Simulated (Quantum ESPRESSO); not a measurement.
# GeS: valence-band photoemission, part 3 of 13

What would valence photoemission of GeS look like, and what sets its shape?

From the literature, measured:
- Band energy, separation of the valence valley along Gamma-Y from the VBM (magnitude, approximate): 0.5 eV (ARPES, 27 eV photons; freshly cleaved single crystal; 93 K; read off the ARPES map at a single photon energy (27 eV); out-of-plane dispersion shifts the bands). “Unraveling electronic structure of GeS through ARPES and its correlation with anisotropic optical and transport behavior”, 2024, arxiv:2405.14817.

Quantum ESPRESSO 7.5; DFT, PBE, plane waves, ultrasoft GBRV pseudopotentials, scalar-relativistic (the session's first sound run).

So far, gap on the k-mesh (eV): step 2 (the base run: self-consistent run) 1.13.

**4. Projected DOS and spectra**

projwfc.x splits the states by atom and shell, which the spectra need, since each shell has its own cross section.

The input, projwfc.in:

```
&projwfc
  prefix = 'pes'
  outdir = './tmp'
  filpdos = 'pes'
  ngauss = 0
  degauss = 0.00735
  DeltaE = 0.05
  Emin = -27.8
  Emax = 20.2
/
```

Started as:

```bash
$ OMP_NUM_THREADS=1 mpirun -n 4 projwfc.x -nk 4 -in projwfc.in > projwfc.out
```

The program printed:

```text
[banner, memory and clock lines left out]
Program PROJWFC v.7.5 starts

          URL

     ./tmp/pes.save/

     IMPORTANT: XC functional enforced from input :
     Exchange-correlation= PBE
                           (   1   4   3   4   0   0   0)
     Any further DFT definition will be discarded
     Please, verify this is what you really want

     G-vector sticks info

     Check: negative core charge=   -0.000001

     Gaussian broadening (read from input): ngauss,degauss=   0    0.007350

     Calling projwave ....

  Problem Sizes
  natomwfc =           52
  nbnd     =           60
  nkstot   =           90
  npwx     =         4784
  nkb      =          144

     Atomic states used for projection
     (read from pseudopotential files):

     state #   1: atom   1 (Ge ), wfc  1 (l=2 m= 1)
     state #   2: atom   1 (Ge ), wfc  1 (l=2 m= 2)
     state #   3: atom   1 (Ge ), wfc  1 (l=2 m= 3)
     state #   4: atom   1 (Ge ), wfc  1 (l=2 m= 4)
     state #   5: atom   1 (Ge ), wfc  1 (l=2 m= 5)
     state #   6: atom   1 (Ge ), wfc  2 (l=0 m= 1)
     state #   7: atom   1 (Ge ), wfc  3 (l=1 m= 1)
     state #   8: atom   1 (Ge ), wfc  3 (l=1 m= 2)
     state #   9: atom   1 (Ge ), wfc  3 (l=1 m= 3)
     state #  10: atom   2 (Ge ), wfc  1 (l=2 m= 1)
     state #  11: atom   2 (Ge ), wfc  1 (l=2 m= 2)
     state #  12: atom   2 (Ge ), wfc  1 (l=2 m= 3)
     state #  13: atom   2 (Ge ), wfc  1 (l=2 m= 4)
     state #  14: atom   2 (Ge ), wfc  1 (l=2 m= 5)
     state #  15: atom   2 (Ge ), wfc  2 (l=0 m= 1)
     state #  16: atom   2 (Ge ), wfc  3 (l=1 m= 1)
[...]
state #  29: atom   4 (Ge ), wfc  1 (l=2 m= 2)
     state #  30: atom   4 (Ge ), wfc  1 (l=2 m= 3)
     state #  31: atom   4 (Ge ), wfc  1 (l=2 m= 4)
     state #  32: atom   4 (Ge ), wfc  1 (l=2 m= 5)
     state #  33: atom   4 (Ge ), wfc  2 (l=0 m= 1)
     state #  34: atom   4 (Ge ), wfc  3 (l=1 m= 1)
     state #  35: atom   4 (Ge ), wfc  3 (l=1 m= 2)
     state #  36: atom   4 (Ge ), wfc  3 (l=1 m= 3)
     state #  37: atom   5 (S  ), wfc  1 (l=0 m= 1)
     state #  38: atom   5 (S  ), wfc  2 (l=1 m= 1)
     state #  39: atom   5 (S  ), wfc  2 (l=1 m= 2)
     state #  40: atom   5 (S  ), wfc  2 (l=1 m= 3)
     state #  41: atom   6 (S  ), wfc  1 (l=0 m= 1)
     state #  42: atom   6 (S  ), wfc  2 (l=1 m= 1)
     state #  43: atom   6 (S  ), wfc  2 (l=1 m= 2)
     state #  44: atom   6 (S  ), wfc  2 (l=1 m= 3)
     state #  45: atom   7 (S  ), wfc  1 (l=0 m= 1)
     state #  46: atom   7 (S  ), wfc  2 (l=1 m= 1)
     state #  47: atom   7 (S  ), wfc  2 (l=1 m= 2)
     state #  48: atom   7 (S  ), wfc  2 (l=1 m= 3)
     state #  49: atom   8 (S  ), wfc  1 (l=0 m= 1)
     state #  50: atom   8 (S  ), wfc  2 (l=1 m= 1)
     state #  51: atom   8 (S  ), wfc  2 (l=1 m= 2)
     state #  52: atom   8 (S  ), wfc  2 (l=1 m= 3)

 k =   0.0000000000  0.0000000000  0.0000000000
==== e(   1) =   -16.89490 eV ====
     psi = 0.187*[#   4]+0.187*[#  13]+0.187*[#  22]+0.187*[#  31]+0.051*[#   2]
          +0.051*[#  11]+0.051*[#  20]+0.051*[#  29]+0.011*[#   1]+0.011*[#  10]
          +0.011*[#  19]+0.011*[#  28]
    |psi|^2 = 1.000
==== e(   2) =   -16.89047 eV ====
     psi = 0.155*[#   4]+0.155*[#  13]+0.155*[#  22]+0.155*[#  31]+0.066*[#   2]
          +0.066*[#  11]+0.066*[#  20]+0.066*[#  29]+0.029*[#   1]+0.029*[#  10]
          +0.029*[#  19]+0.029*[#  28]
    |psi|^2 = 1.000
==== e(   3) =   -16.88657 eV ====
     psi = 0.182*[#   4]+0.182*[#  13]+0.182*[#  22]+0.182*[#  31]+0.040*[#   2]
          +0.040*[#  11]+0.040*[#  20]+0.040*[#  29]+0.028*[#   1]+0.028*[#  10]
          +0.028*[#  19]+0.028*[#  28]
    |psi|^2 = 1.000
==== e(   4) =   -16.88345 eV ====
     psi = 0.144*[#   4]+0.144*[#  13]+0.144*[#  22]+0.144*[#  31]+0.055*[#   2]
          +0.055*[#  11]+0.055*[#  20]+0.055*[#  29]+0.051*[#   1]+0.051*[#  10]
          +0.051*[#  19]+0.051*[#  28]
    |psi|^2 = 1.000
==== e(   5) =   -16.88250 eV ====
     psi = 0.213*[#   3]+0.213*[#  12]+0.213*[#  21]+0.213*[#  30]+0.037*[#   5]
          +0.037*[#  14]+0.037*[#  23]+0.037*[#  32]
    |psi|^2 = 1.000
==== e(   6) =   -16.88081 eV ====
     psi = 0.213*[#   3]+0.213*[#  12]+0.213*[#  21]+0.213*[#  30]+0.037*[#   5]
          +0.037*[#  14]+0.037*[#  23]+0.037*[#  32]
    |psi|^2 = 1.000
==== e(   7) =   -16.88019 eV ====
     psi = 0.205*[#   3]+0.205*[#  12]+0.205*[#  21]+0.205*[#  30]+0.045*[#   5]
          +0.045*[#  14]+0.045*[#  23]+0.045*[#  32]
    |psi|^2 = 1.000
==== e(   8) =   -16.87854 eV ====
     psi = 0.198*[#   3]+0.198*[#  12]+0.198*[#  21]+0.198*[#  30]+0.052*[#   5]
          +0.052*[#  14]+0.052*[#  23]+0.052*[#  32]
    |psi|^2 = 1.000
==== e(   9) =   -16.85759 eV ====
     psi = 0.206*[#   1]+0.206*[#  10]+0.206*[#  19]+0.206*[#  28]+0.043*[#   4]
          +0.043*[#  13]+0.043*[#  22]+0.043*[#  31]
    |psi|^2 = 1.000
==== e(  10) =   -16.85716 eV ====
     psi = 0.238*[#   1]+0.238*[#  10]+0.238*[#  19]+0.238*[#  28]+0.006*[#   4]
          +0.006*[#  13]+0.006*[#  22]+0.006*[#  31]+0.005*[#   2]+0.005*[#  11]
          +0.005*[#  20]+0.005*[#  29]
    |psi|^2 = 1.000
==== e(  11) =   -16.85360 eV ====
     psi = 0.198*[#   5]+0.198*[#  14]+0.198*[#  23]+0.198*[#  32]+0.052*[#   3]
          +0.052*[#  12]+0.052*[#  21]+0.052*[#  30]
    |psi|^2 = 1.000
==== e(  12) =   -16.85068 eV ====
     psi = 0.183*[#   1]+0.183*[#  10]+0.183*[#  19]+0.183*[#  28]+0.067*[#   4]
          +0.067*[#  13]+0.067*[#  22]+0.067*[#  31]
    |psi|^2 = 1.000
==== e(  13) =   -16.85061 eV ====
     psi = 0.221*[#   1]+0.221*[#  10]+0.221*[#  19]+0.221*[#  28]+0.020*[#   4]
          +0.020*[#  13]+0.020*[#  22]+0.020*[#  31]+0.009*[#   2]+0.009*[#  11]
          +0.009*[#  20]+0.009*[#  29]
    |psi|^2 = 1.000
==== e(  14) =   -16.84953 eV ====
     psi = 0.213*[#   5]+0.213*[#  14]+0.213*[#  23]+0.213*[#  32]+0.037*[#   3]
          +0.037*[#  12]+0.037*[#  21]+0.037*[#  30]
    |psi|^2 = 1.000
==== e(  15) =   -16.83601 eV ====
     psi = 0.205*[#   5]+0.205*[#  14]+0.205*[#  23]+0.205*[#  32]+0.045*[#   3]
          +0.045*[#  12]+0.045*[#  21]+0.045*[#  30]
    |psi|^2 = 1.000
==== e(  16) =   -16.83326 eV ====
     psi = 0.183*[#   2]+0.183*[#  11]+0.183*[#  20]+0.183*[#  29]+0.052*[#   4]
          +0.052*[#  13]+0.052*[#  22]+0.052*[#  31]+0.015*[#   1]+0.015*[#  10]
          +0.015*[#  19]+0.015*[#  28]
    |psi|^2 = 1.000
[...]
+0.056*[#  13]+0.056*[#  22]+0.056*[#  31]
[...]
+0.037*[#  12]+0.037*[#  21]+0.037*[#  30]
[...]
+0.039*[#  13]+0.039*[#  22]+0.039*[#  31]+0.016*[#   1]+0.016*[#  10]
          +0.016*[#  19]+0.016*[#  28]
[...]
+0.001*[#  50]
[...]
+0.001*[#   8]+0.001*[#  17]+0.001*[#  26]+0.001*[#  35]
[...]
+0.002*[#  38]+0.002*[#  42]+0.002*[#  46]+0.002*[#  50]
[...]
+0.024*[#  50]
[...]
+0.015*[#  51]
[...]
+0.003*[#  37]+0.003*[#  41]+0.003*[#  45]+0.003*[#  49]
[...]
+0.068*[#  18]+0.068*[#  27]+0.068*[#  36]
[...]
+0.061*[#  18]+0.061*[#  27]+0.061*[#  36]
[...]
+0.053*[#  18]+0.053*[#  27]+0.053*[#  36]
[...]
+0.040*[#  18]+0.040*[#  27]+0.040*[#  36]
[...]
+0.020*[#  35]
[...]
+0.002*[#  39]+0.002*[#  43]+0.002*[#  47]+0.002*[#  51]
[...]
+0.006*[#  39]+0.006*[#  43]+0.006*[#  47]+0.006*[#  51]
[...]
+0.002*[#  34]
[...]
+0.001*[#   6]+0.001*[#  15]+0.001*[#  24]+0.001*[#  33]
[...]
+0.002*[#  38]+0.002*[#  42]+0.002*[#  46]+0.002*[#  50]
[...]
+0.001*[#  49]
[...]
+0.002*[#  26]+0.002*[#  35]
[...]
+0.002*[#  46]+0.002*[#  50]
[...]
psi = 0.001*[#   7]+0.001*[#  16]+0.001*[#  25]+0.001*[#  34]
[...]
k =   0.0000000000  0.0000000000  0.3047511049
[...]
+0.012*[#  19]+0.012*[#  28]
[...]
+0.029*[#  19]+0.029*[#  28]
[...]
+0.027*[#  19]+0.027*[#  28]
[...]
+0.049*[#  19]+0.049*[#  28]
[...]
+0.006*[#  20]+0.006*[#  29]
[...]
+0.003*[#  20]+0.003*[#  29]
[...]
+0.002*[#  38]+0.002*[#  42]+0.002*[#  46]+0.002*[#  50]
[...]
+0.002*[#  38]+0.002*[#  42]+0.002*[#  46]+0.002*[#  50]
[...]
+0.004*[#   8]+0.004*[#  17]+0.004*[#  26]+0.004*[#  35]
[...]
+0.002*[#  39]+0.002*[#  43]+0.002*[#  47]+0.002*[#  51]
[...]
+0.007*[#   7]+0.007*[#  16]+0.007*[#  25]+0.007*[#  34]
[...]
+0.006*[#   7]+0.006*[#  16]+0.006*[#  25]+0.006*[#  34]
[...]
+0.002*[#   6]+0.002*[#  15]+0.002*[#  24]+0.002*[#  33]
[...]
+0.003*[#  37]+0.003*[#  41]+0.003*[#  45]+0.003*[#  49]
[...]
+0.002*[#  34]
[...]
k =   0.0000000000  0.0000000000  0.6095022098
[...]
+0.001*[#  33]
[...]
psi = 0.003*[#   9]+0.003*[#  18]+0.003*[#  27]+0.003*[#  36]
[...]
k =   0.0000000000  0.0000000000  0.9142533147
[...]
+0.002*[#  35]
[...]
psi = 0.003*[#   9]+0.003*[#  18]+0.003*[#  27]+0.003*[#  36]
[...]
psi = 0.002*[#  39]+0.002*[#  43]+0.002*[#  47]+0.002*[#  51]
[...]
psi = 0.003*[#   9]+0.003*[#  18]+0.003*[#  27]+0.003*[#  36]
[...]
k =   0.0000000000  0.0000000000 -1.2190044196
[...]
+0.011*[#  39]+0.011*[#  43]+0.011*[#  47]+0.011*[#  51]
[...]
+0.011*[#  39]+0.011*[#  43]+0.011*[#  47]+0.011*[#  51]
[...]
+0.040*[#  44]+0.040*[#  48]+0.040*[#  52]
[...]
+0.040*[#  44]+0.040*[#  48]+0.040*[#  52]
[...]
+0.004*[#   6]+0.004*[#  15]+0.004*[#  24]+0.004*[#  33]
[...]
+0.004*[#   6]+0.004*[#  15]+0.004*[#  24]+0.004*[#  33]
[...]
+0.001*[#  17]+0.001*[#  26]+0.001*[#  35]
[...]
+0.001*[#  17]+0.001*[#  26]+0.001*[#  35]
[...]
psi = 0.003*[#   9]+0.003*[#  18]+0.003*[#  27]+0.003*[#  36]
[...]
psi = 0.003*[#   9]+0.003*[#  18]+0.003*[#  27]+0.003*[#  36]
[...]
k =   0.0000000000  0.2874657159  0.0000000000
[...]
+0.004*[#  30]
[...]
+0.003*[#  30]
[...]
+0.002*[#  29]
[...]
+0.004*[#  29]+0.003*[#   3]+0.003*[#  12]+0.003*[#  21]+0.003*[#  3
[... cut ...]
7]+0.034*[#  16]+0.034*[#  25]
[...]
+0.004*[#  45]+0.004*[#  49]
[...]
+0.004*[#  45]+0.004*[#  49]
[...]
+0.004*[#  45]+0.004*[#  49]
[...]
+0.004*[#  45]+0.004*[#  49]
[...]
+0.004*[#  24]+0.004*[#  33]
[...]
+0.004*[#  24]+0.004*[#  33]
[...]
+0.004*[#  24]+0.004*[#  33]
[...]
+0.004*[#  24]+0.004*[#  33]
[...]
+0.001*[#  44]+0.001*[#  48]+0.001*[#  52]
[...]
+0.001*[#  44]+0.001*[#  48]+0.001*[#  52]
[...]
+0.001*[#  44]+0.001*[#  48]+0.001*[#  52]
[...]
+0.001*[#  44]+0.001*[#  48]+0.001*[#  52]
[...]
+0.001*[#  39]+0.001*[#  43]+0.001*[#  47]+0.001*[#  51]
[...]
+0.001*[#  39]+0.001*[#  43]+0.001*[#  47]+0.001*[#  51]
[...]
+0.001*[#  39]+0.001*[#  43]+0.001*[#  47]+0.001*[#  51]
[...]
+0.001*[#  39]+0.001*[#  43]+0.001*[#  47]+0.001*[#  51]
[...]
k =  -0.5000000000 -1.4373285793  0.6095022098
[...]
+0.004*[#  29]
[...]
+0.004*[#  29]
[...]
+0.004*[#  29]
[...]
+0.004*[#  29]
[...]
psi = 0.112*[#   1]+0.112*[#  10]+0.112*[#  19]+0.112*[#  28]+0.100*[#   5]
[...]
|psi|^2 = 1.000
==== e(  13) =   -16.84595 eV ====
     psi = 0.115*[#   1]+0.115*[#  10]+0.115*[#  19]+0.115*[#  28]+0.098*[#   5]
[...]
|psi|^2 = 1.000
==== e(  14) =   -16.84595 eV ====
     psi = 0.115*[#   1]+0.115*[#  10]+0.115*[#  19]+0.115*[#  28]+0.098*[#   5]
[...]
|psi|^2 = 1.000
==== e(  15) =   -16.84595 eV ====
     psi = 0.115*[#   1]+0.115*[#  10]+0.115*[#  19]+0.115*[#  28]+0.098*[#   5]
[...]
|psi|^2 = 1.000
==== e(  16) =   -16.84595 eV ====
     psi = 0.115*[#   1]+0.115*[#  10]+0.115*[#  19]+0.115*[#  28]+0.098*[#   5]
[...]
|psi|^2 = 1.000
==== e(  17) =   -16.82481 eV ====
     psi = 0.156*[#   2]+0.156*[#  11]+0.156*[#  20]+0.156*[#  29]+0.070*[#   4]
[...]
+0.018*[#  23]+0.018*[#  32]+0.004*[#   1]+0.004*[#  10]+0.004*[#  19]
          +0.004*[#  28]+0.002*[#   3]+0.002*[#  12]+0.002*[#  21]+0.002*[#  30]

    |psi|^2 = 1.000
==== e(  18) =   -16.82481 eV ====
     psi = 0.156*[#   2]+0.156*[#  11]+0.156*[#  20]+0.156*[#  29]+0.070*[#   4]
          +0.070*[#  13]+0.070*[#  22]+0.070*[#  31]+0.018*[#   5]+0.018*[#  14]
          +0.018*[#  23]+0.018*[#  32]+0.004*[#   1]+0.004*[#  10]+0.004*[#  19]
          +0.004*[#  28]+0.002*[#   3]+0.002*[#  12]+0.002*[#  21]+0.002*[#  30]

    |psi|^2 = 1.000
==== e(  19) =   -16.82481 eV ====
     psi = 0.156*[#   2]+0.156*[#  11]+0.156*[#  20]+0.156*[#  29]+0.070*[#   4]
          +0.070*[#  13]+0.070*[#  22]+0.070*[#  31]+0.018*[#   5]+0.018*[#  14]
          +0.018*[#  23]+0.018*[#  32]+0.004*[#   1]+0.004*[#  10]+0.004*[#  19]
          +0.004*[#  28]+0.002*[#   3]+0.002*[#  12]+0.002*[#  21]+0.002*[#  30]

    |psi|^2 = 1.000
==== e(  20) =   -16.82481 eV ====
     psi = 0.156*[#   2]+0.156*[#  11]+0
```

Wall time 3.6 s (4 MPI ranks of Arm Neoverse V1, shared host).

Numbers from this step:

```
zero of energy                                 : valence-band maximum
gap from the DOS mesh                          : 1.128 eV
share of occupied states in no projected shell : 0.0034 of the occupied states in the window
```

The DOS has structure finer than the step of the table below, so its rows give means over 2 eV, whole bins alone (the curve runs from -24.7 to 8.43 eV). Peaks (eV: height): total -24.4: 201; S 3p -3.6: 3.89, -2.8: 4.6, -2.4: 4.62, -1.1: 3.25; Ge 4p 3.2: 3.95, 3.7: 4.68, 4.3: 3.63, 5.3: 2.95; Ge 4s -14.2: 0.45, -8.3: 2.97, -1.1: 1, 2.0: 0.363; S 3s -12.6: 6.7.

The DOS by E, zero at the valence-band maximum; means over each step; values in states/eV/cell:

| E (eV) | total | S 3p | Ge 4p | Ge 4s | S 3s | Ge 3d |
| --- | --- | --- | --- | --- | --- | --- |
| -16 | 0 | 0 | 0 | 0 | 0 | 0 |
| -14 | 1.85 | 0.0509 | 0.326 | 0.279 | 1.19 | 0.00134 |
| -12 | 2.15 | 0.0268 | 0.311 | 0.113 | 1.69 | 0.00372 |
| -10 | 0.00289 | 9.8e-4 | 1.7e-4 | 0.00162 | 1.1e-4 | 0 |
| -8 | 3.20 | 0.997 | 0.181 | 1.76 | 0.242 | 8.2e-4 |
| -6 | 1.22 | 0.465 | 0.223 | 0.371 | 0.153 | 4.0e-4 |
| -4 | 4.60 | 2.89 | 1.40 | 0.190 | 0.0925 | 0.00230 |
| -2 | 5.22 | 3.44 | 1.19 | 0.448 | 0.0770 | 0.00225 |
| 0 | 1.76 | 0.991 | 0.320 | 0.406 | 0.0173 | 3.5e-4 |
| 2 | 3.47 | 0.702 | 2.05 | 0.204 | 0.249 | 4.5e-4 |
| 4 | 5.76 | 1.32 | 3.43 | 0.114 | 0.160 | 5.4e-4 |
| 6 | 3.22 | 0.682 | 1.50 | 0.0451 | 0.0673 | 0 |

Simulated valence spectra by photon energy, shown to 13 eV, since a deeper line would dwarf them at some energies; the 100 % can be that line's tail at the edge; this run's widths, added to any smearing of the DOS itself: Gaussian 0.1 eV, Lorentzian 0.2 eV plus 0.08 an eV of depth. Intensity against binding energy, zero at the valence-band maximum; values in % of the maximum within 13 eV:

| binding energy (eV) | 21.2 eV | 60 eV | 1486.7 eV | 5950 eV |
| --- | --- | --- | --- | --- |
| -1.0 | 2.77 | 4.28 | 4.30 | 2.84 |
| -0.5 | 4.71 | 6.43 | 6.21 | 4.66 |
| 0.0 | 19.0 | 22.6 | 20.6 | 19.7 |
| 0.5 | 53.2 | 59.3 | 55.1 | 55.3 |
| 1.0 | 72.9 | 76.1 | 68.9 | 63.7 |
| 1.5 | 68.6 | 69.8 | 60.1 | 51.2 |
| 2.0 | 90.9 | 91.2 | 64.7 | 44.0 |
| 2.5 | 98.8 | 98.5 | 66.1 | 39.9 |
| 3.0 | 87.2 | 85.6 | 60.5 | 37.3 |
| 3.5 | 84.8 | 81.7 | 60.4 | 38.0 |
| 4.0 | 79.2 | 75.4 | 58.0 | 37.3 |
| 4.5 | 64.8 | 61.9 | 50.8 | 34.7 |
| 5.0 | 45.2 | 45.5 | 41.2 | 31.4 |
| 5.5 | 22.0 | 26.9 | 28.9 | 26.7 |
| 6.0 | 13.8 | 23.2 | 29.7 | 32.9 |
| 6.5 | 12.6 | 24.7 | 33.5 | 39.6 |
| 7.0 | 15.7 | 32.0 | 45.1 | 56.6 |
| 7.5 | 20.1 | 41.1 | 59.9 | 78.8 |
| 8.0 | 23.4 | 48.0 | 72.0 | 97.7 |
| 8.5 | 19.6 | 41.1 | 61.8 | 83.4 |
| 9.0 | 9.80 | 23.0 | 34.0 | 42.3 |
| 9.5 | 4.49 | 13.9 | 20.1 | 21.3 |
| 10.0 | 2.61 | 11.7 | 16.6 | 15.4 |
| 10.5 | 1.77 | 12.0 | 17.2 | 14.9 |
| 11.0 | 1.32 | 14.3 | 21.0 | 18.1 |
| 11.5 | - | 20.3 | 30.4 | 27.4 |
| 12.0 | - | 34.9 | 53.6 | 51.4 |
| 12.5 | - | 58.4 | 91.2 | 90.6 |

Maxima picked by a test of local sharpness, so broad peaks and shoulders can be missing; peaks within 0.45 eV of a curve's cut are left out. Valence peaks, by row:

| photon energy (eV) | binding energy (eV) | height (% of the maximum within 13 eV) | main shell | its share (%) |
| --- | --- | --- | --- | --- |
| 21.2 | 8.049 | 23.45 | S 3p | 87.85 |
| 21.2 | 3.599 | 85.52 | S 3p | 77.17 |
| 21.2 | 2.349 | 100 | S 3p | 83.08 |
| 21.2 | 1.149 | 75.98 | S 3p | 77.24 |
| 60 | 12.8 | 63.69 | S 3s | 82.06 |
| 60 | 8.049 | 48.22 | S 3p | 46.25 |
| 60 | 3.599 | 82.15 | S 3p | 86.84 |
| 60 | 2.349 | 100 | S 3p | 89.82 |
| 60 | 1.099 | 78.42 | S 3p | 80.96 |
| 1487 | 12.8 | 100 | S 3s | 78.73 |
| 1487 | 8.099 | 72.54 | Ge 4s | 64.89 |
| 1487 | 3.649 | 61 | S 3p | 48.44 |
| 1487 | 2.299 | 66.96 | S 3p | 55.77 |
| 1487 | 1.099 | 70.89 | S 3p | 37.25 |
| 5950 | 12.8 | 100 | S 3s | 82.12 |
| 5950 | 8.099 | 98.77 | Ge 4s | 84.32 |
| 5950 | 3.649 | 38.46 | Ge 4p | 35.69 |
| 5950 | 1.099 | 64.75 | Ge 4s | 63.83 |

The intensity has structure finer than the step of the table below, so its rows give means over 2 eV, whole bins alone (the curve runs from -24.7 to 1.43 eV). Peaks (eV: height): Ge K-beta valence -13.0: 27.6, -3.3: 100.0; Ge K-beta valence, E along x -1.7: 103; Ge K-beta valence, E along y -12.9: 31.3, -3.6: 106; Ge K-beta valence, E along z -13.1: 26.0, -2.7: 103; Ge L3-N1 -8.0: 99.9, -0.9: 52.0.

Shapes are the site's partial DOS without matrix elements, which overweights lines from ligand s bands. Intensity against emission energy less the core level's binding energy, zero at the valence-band maximum; means over each step; 7 of 10 lines; values in % of the unpolarised maximum:

| emission energy less the core level's binding energy (eV) | Ge K-beta valence | Ge K-beta valence, E along x | Ge K-beta valence, E along y | Ge K-beta valence, E along z | Ge L3-N1 | S K-beta | S K-beta, E along x |
| --- | --- | --- | --- | --- | --- | --- | --- |
| -22 | 1.58 | 1.60 | 1.60 | 1.54 | 0.761 | 0.276 | 0.273 |
| -20 | 2.32 | 2.35 | 2.35 | 2.26 | 1.13 | 0.340 | 0.335 |
| -18 | 3.96 | 4.02 | 4.03 | 3.85 | 1.97 | 0.471 | 0.464 |
| -16 | 8.98 | 9.17 | 9.06 | 8.74 | 5.20 | 0.796 | 0.786 |
| -14 | 22.2 | 21.6 | 23.6 | 21.4 | 15.9 | 1.89 | 1.82 |
| -12 | 22.4 | 20.8 | 25.8 | 20.5 | 14.3 | 2.40 | 2.31 |
| -10 | 15.0 | 15.2 | 15.7 | 14.1 | 27.4 | 6.21 | 5.96 |
| -8 | 22.5 | 24.4 | 21.7 | 21.4 | 86.9 | 21.9 | 20.6 |
| -6 | 45.6 | 46.8 | 46.3 | 43.7 | 42.4 | 25.4 | 25.6 |
| -4 | 91.9 | 87.3 | 97.4 | 90.8 | 22.2 | 74.7 | 71.8 |
| -2 | 90.2 | 100 | 73.1 | 97.5 | 35.6 | 89.3 | 91.7 |
| 0 | 44.5 | 59.2 | 24.9 | 49.4 | 30.7 | 34.4 | 41.5 |

Window up to 8.4 eV. Shell moments, by row:

| element | shell | occupied states an atom | centre of occupied part (eV) | rms width of occupied part (eV) | centre up to the window's top (eV) | rms width up to the window's top (eV) |
| --- | --- | --- | --- | --- | --- | --- |
| Ge | 3d | 10 | -24.35 | 0.4125 | -24.35 | 0.469 |
| Ge | 4s | 1.787 | -6.591 | 3.749 | -5.651 | 4.618 |
| Ge | 4p | 1.976 | -4.876 | 4.016 | 0.9131 | 5.022 |
| S | 3s | 1.734 | -11.85 | 2.94 | -9.952 | 5.767 |
| S | 3p | 4.433 | -3.493 | 2.399 | -1.616 | 3.979 |

(Continued in part 4 of 13.)

[Logs are printed without paths, hosts, clocks, repeated set-up lines and the standing remarks that a program may print on its own settings, such as how far it seeks lower states.]

[Hosts, paths, dates, database ids (printed as entryN), source tags and the programs' standing remarks are cut or masked in the printed files.]

[Maps of the electrostatic potential energy from the unnamed code leave out the sawtooth potential of an applied field or a dipole correction, so their vacuum need not be flat; work functions include it.]

[Peak lists hold at most the 14 tallest peaks of each spectrum; further lines can be left out.]
